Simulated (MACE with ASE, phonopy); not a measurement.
# GaAs: Grüneisen parameter of the transverse optical mode, and a test of two volume laws at 1.05 V₀

## Problem

The Raman line of the zone-centre optical mode in zinc-blende GaAs shifts when the crystal is compressed or dilated, and so serves as a gauge of pressure and strain. To read the gauge one needs the Grüneisen parameter of the mode, and a law that holds beyond the volumes at which it was fitted.

The frequency has been computed at five volumes from 0.97 to 1.03 $V_0$, where $V_0$ is the volume of zero static pressure. The forces come from a machine-learned potential. The frequencies are harmonic, for a static lattice, and leave out the macroscopic electric field, so the mode is the transverse one.

| quantity | symbol | value | unit | origin |
| --- | --- | --- | --- | --- |
| withheld volume over V₀ | $v^*$ | 1.05 | – | setting of the series |
| frequency at V₀ | $\omega_0$ | 247.45 | cm⁻¹ | computed [1] |
| frequency at 0.97 V₀ (first fitted row) | $\omega_a$ | 257.68 | cm⁻¹ | computed [1] |
| frequency at 1.03 V₀ (last fitted row) | $\omega_b$ | 237.31 | cm⁻¹ | computed [1] |

[1] Computed: phonopy 4.10.0, machine-learned interatomic potential MACE-MPA-0 medium (trained on PBE and PBE+U energies and forces), no electrons.

The two remaining rows of the series, from the same calculation, are 252.58 cm⁻¹ at 0.985 $V_0$, where the pressure is 1.02 GPa, and 242.35 cm⁻¹ at 1.015 $V_0$, where it is −0.92 GPa.

**(a)** Assume a constant Grüneisen parameter $\gamma$, derive the law $\omega(V)$, and find $\gamma$ by least squares.

**(b)** Find the pressure coefficient $d\omega/dP$ at $V_0$.

**(c)** Predict the frequency at 1.05 $V_0$ from the power law, with a standard error.

**(d)** Derive the rival law, in which $\omega^2$ is linear in volume. Pass it through the first and last rows, and find its prediction at 1.05 $V_0$ and the volume at which the frequency would vanish.

**(e)** Decide which law predicts the withheld frequency better, and why each one misses.

## Solution

### A constant Grüneisen parameter

The mode Grüneisen parameter is defined by

$$\gamma=-\frac{d\ln\omega}{d\ln V}.$$

The approximation is to hold $\gamma$ constant. Integration from $V_0$ then gives

$$\int_{\omega_0}^{\omega}d\ln\omega'=-\gamma\int_{V_0}^{V}d\ln V'
\quad\Rightarrow\quad
\omega=\omega_0\left(\frac{V}{V_0}\right)^{-\gamma}.$$

With $X=100\ln(V/V_0)$ and $Y=100\ln(\omega/\omega_0)$ this is a straight line of slope $-\gamma$. The fitted line $Y=a+bX$ is allowed an intercept, so that the row at $V_0$ has no privilege over the others.

Least squares minimises $\sum(Y_i-a-bX_i)^2$. Setting the derivative with respect to $a$ to zero gives $a=\bar Y-b\bar X$. Inserting this, with $u=X-\bar X$ and $w=Y-\bar Y$, leaves $\sum(w_i-bu_i)^2$, whose minimum lies at

$$b=\frac{\sum u_iw_i}{\sum u_i^2}=\frac{S_{xy}}{S_{xx}}.$$

Fitted rows; u = X less its mean, w = Y less its mean; the sums of the last two columns are S_xx and S_xy (computed: phonopy 4.10.0, machine-learned interatomic potential MACE-MPA-0 medium (trained on PBE and PBE+U energies and forces), no electrons):

| V/V₀ | ω (cm⁻¹) | P (GPa) | X | Y | u | w | u² | u·w |
| --- | --- | --- | --- | --- | --- | --- | --- | --- |
| 0.97 | 257.68 | 2.16 | −3.046 | 4.051 | −3.0236 | 4.0838 | 9.142 | −12.348 |
| 0.985 | 252.58 | 1.02 | −1.511 | 2.052 | −1.4886 | 2.0848 | 2.216 | −3.103 |
| 1 | 247.45 | 0.00 | 0.000 | 0.000 | 0.0224 | 0.0328 | 0.001 | 0.001 |
| 1.015 | 242.35 | −0.92 | 1.489 | −2.083 | 1.5114 | −2.0502 | 2.284 | −3.099 |
| 1.03 | 237.31 | −1.73 | 2.956 | −4.184 | 2.9784 | −4.1512 | 8.871 | −12.364 |
| sum |  |  | −0.112 | −0.164 |  |  | 22.514 | −30.913 |
| mean |  |  | −0.0224 | −0.0328 |  |  |  |  |

The sums give

$$b=\frac{-30.913}{22.514}=-1.373,\qquad \gamma=-b=1.37,$$

$$a=-0.0328-(-1.373)(-0.0224)=-0.0636.$$

### From volume to pressure

With the bulk modulus $B_0=-dP/d\ln V$, the chain rule gives

$$\frac{d\omega}{dP}=\frac{d\omega}{d\ln V}\,\frac{d\ln V}{dP}=(-\gamma\omega_0)\left(-\frac{1}{B_0}\right)=\frac{\gamma\omega_0}{B_0}.$$

The pressures on either side of $V_0$ give

$$B_0=-\frac{-0.92-1.02}{\ln(1.015/0.985)}=64.7\ \text{GPa},$$

$$\frac{d\omega}{dP}=\frac{1.37\times247.45}{64.7}=5.24\ \text{cm}^{-1}/\text{GPa}.$$

### Carrying the power law outward

At the withheld volume $X^*=100\ln1.05=4.879$, and

$$\omega^*_{\rm pow}=247.45\,\exp\!\left[\frac{-0.0636-1.373\times4.879}{100}\right]=247.45\,e^{-0.06762}=231.27\ \text{cm}^{-1}.$$

The residuals $r_i$ show how well the line describes the rows it was fitted to.

Residuals of the line, Y less (intercept + slope × X) (arithmetic):

| X | Y | line | residual |
| --- | --- | --- | --- |
| −3.046 | 4.051 | 4.1186 | −0.0676 |
| −1.511 | 2.052 | 2.0110 | 0.0410 |
| 0.000 | 0.000 | −0.0636 | 0.0636 |
| 1.489 | −2.083 | −2.1080 | 0.0250 |
| 2.956 | −4.184 | −4.1222 | −0.0618 |

Squaring the residuals, adding them, dividing by $n-2=3$ and taking the root gives the scatter $s=0.070$. The variance of a new point has three parts: its own scatter $s^2$, that of the mean $s^2/n$, and that of the slope $s^2/S_{xx}$ multiplied by the squared distance from the centre of the data. Hence

$$\sigma_{\rm pred}=s\sqrt{1+\frac1n+\frac{(X^*-\bar X)^2}{S_{xx}}}
=0.070\sqrt{1+\frac15+\frac{4.901^2}{22.514}}=0.11.$$

Since $Y$ is 100 times a logarithm, this is 0.11 % of the frequency. The calculations are deterministic, so it is a yardstick for misfit and not a probability.

### A force constant linear in volume

For a mode of reduced mass $\mu$, $\mu\omega^2$ is a force constant. Let it be a short-range term less a long-range term $C$ that does not change with volume, and let the short-range term fall linearly:

$$\mu\omega^2=R_0-R_1\left(\frac{V}{V_0}-1\right)-C.$$

At $V_0$ this gives $\mu\omega_0^2=R_0-C$ and, from the definition of the Grüneisen parameter, $\gamma_0=R_1/(2\mu\omega_0^2)$. Therefore

$$\omega^2=\omega_0^2\left[1-2\gamma_0\left(\frac{V}{V_0}-1\right)\right],$$

which is Cochran's form. It vanishes at $V/V_0=1+1/(2\gamma_0)$.

The slope between the end rows is

$$c=\frac{237.31^2-257.68^2}{1.03-0.97}=-1.680\times10^{5}\ \text{cm}^{-2},$$

and the prediction is

$$\omega^*_{\rm soft}=\sqrt{237.31^2-1.680\times10^{5}\,(1.05-1.03)}=230.12\ \text{cm}^{-1}.$$

The frequency would reach zero at

$$v_c=1.03+\frac{237.31^2}{1.680\times10^{5}}=1.37.$$

That this matches $\gamma$ to three figures is an accident. So distant a volume only measures how fast the force constant falls; it does not announce an instability of GaAs.

### Curvature decides between the laws

| step | symbol | value | unit |
| --- | --- | --- | --- |
| slope, −γ | $-\gamma$ | −1.373 | – |
| intercept | $a$ | −0.0636 | – |
| scatter about the line | $s$ | 0.070 | – |
| Grüneisen parameter of the power law | $\gamma$ | 1.37 | – |
| X at the withheld volume | $X^*$ | 4.879 | – |
| predicted frequency, power law | $\omega^*_{\rm pow}$ | 231.27 | cm⁻¹ |
| standard error of Y at the withheld row, which is the error of ω in per cent | $\sigma_{\rm pred}$ | 0.11 | – |
| slope of ω² in V/V₀ between the first and last fitted rows | $c$ | −1.680×10⁵ | cm⁻² |
| predicted frequency, soft-mode law | $\omega^*_{\rm soft}$ | 230.12 | cm⁻¹ |
| volume over V₀ at which that law would reach zero | $v_c$ | 1.37 | – |
| bulk modulus from the pressures at 0.985 and 1.015 V₀ | $B_0$ | 64.7 | GPa |
| pressure coefficient at V₀ | $d\omega/dP$ | 5.24 | cm⁻¹/GPa |

| quantity | estimate | reference | unit | estimate less reference |
| --- | --- | --- | --- | --- |
| frequency at 1.05 V₀, power law | 231.27 | 230.78 (a) | cm⁻¹ | +0.49 (+0.2 %) |
| the same, soft-mode law | 230.12 | 230.78 (a) | cm⁻¹ | −0.66 (−0.3 %) |

(a) Full calculation of the withheld volume, by phonopy 4.10.0, machine-learned interatomic potential MACE-MPA-0 medium (trained on PBE and PBE+U energies and forces), no electrons.

The power law predicts the withheld frequency better, but narrowly. It is too high by 0.49 cm⁻¹, the soft-mode law too low by 0.66 cm⁻¹.

To see why the misses have opposite signs, put $x=\ln(V/V_0)$, so that $V/V_0-1\approx x+x^2/2$. To second order the soft-mode law becomes

$$\ln\frac{\omega}{\omega_0}=\tfrac12\ln\!\left[1-2\gamma_0\left(x+\tfrac{x^2}{2}\right)\right]\approx-\gamma_0x-\tfrac12\gamma_0(1+2\gamma_0)x^2.$$

Its Grüneisen parameter thus grows with volume, $d\gamma/d\ln V=\gamma_0(1+2\gamma_0)$ at $V_0$, whereas the power law has $d\gamma/d\ln V=0$.

The residuals show that the computed mode does curve: both end rows lie below the line and the three middle rows above it. A line through such data runs too high outside them, which explains the sign of the power law's miss and why it reaches nearly two standard errors. The soft-mode law bends too much. At $V_0$ its chord already passes slightly above $\omega_0^2$, so the computed $\omega^2$ flattens as the volume grows, and the chord continued outward runs too low. The mode lies between the two laws.

The two laws were not fitted alike, but this does not produce the ranking. The soft-mode law passes exactly through the last row, while the power-law line is already about 0.06 % too high there. Anchoring it to that row would reduce its miss.

### What limits the accuracy

The reference comes from the same potential as the fitted rows, so the comparison tests the shape of the laws and not the frequency of real GaAs. For the real crystal, the limiting input is the change of frequency with volume that the potential supplies. An error that multiplies all frequencies by the same factor cancels in $\gamma$; an error in their relative change enters in full.

At fixed $\omega_0$, the power law gives $\delta\omega/\omega=-\delta\gamma\,\ln(V/V_0)$. An error of 0.1 in $\gamma$ therefore moves the frequency at 1.05 $V_0$ by about 0.5 %, as much as the two predictions differ.

The pressure coefficient scales as $\gamma\omega_0/B_0$. Potentials of this kind tend to be too soft, and a bulk modulus 10 % too low would by itself raise the coefficient by about 10 %. For a pressure gauge, $\gamma$ is therefore better combined with a measured frequency and bulk modulus.

Wall times in the study that this comes from, which may hold more runs than are used here (MACE with ASE, MACE-MPA-0, GaAs), all on 2 threads of Arm Neoverse V2, shared host:

| run | atoms | supercell | runs | wall time |
| --- | --- | --- | --- | --- |
| relax cell and atoms | 2 | – | 1 | 6.4 s |
| phonons by finite displacements | 2 in the unit cell | 3×3×3 | 6 | 12 s each |
| relax at fixed volume | 2 | – | 5 | 5.6 to 5.8 s each |

[Starting structures of one or more of these runs were taken from the Crystallography Open Database.]
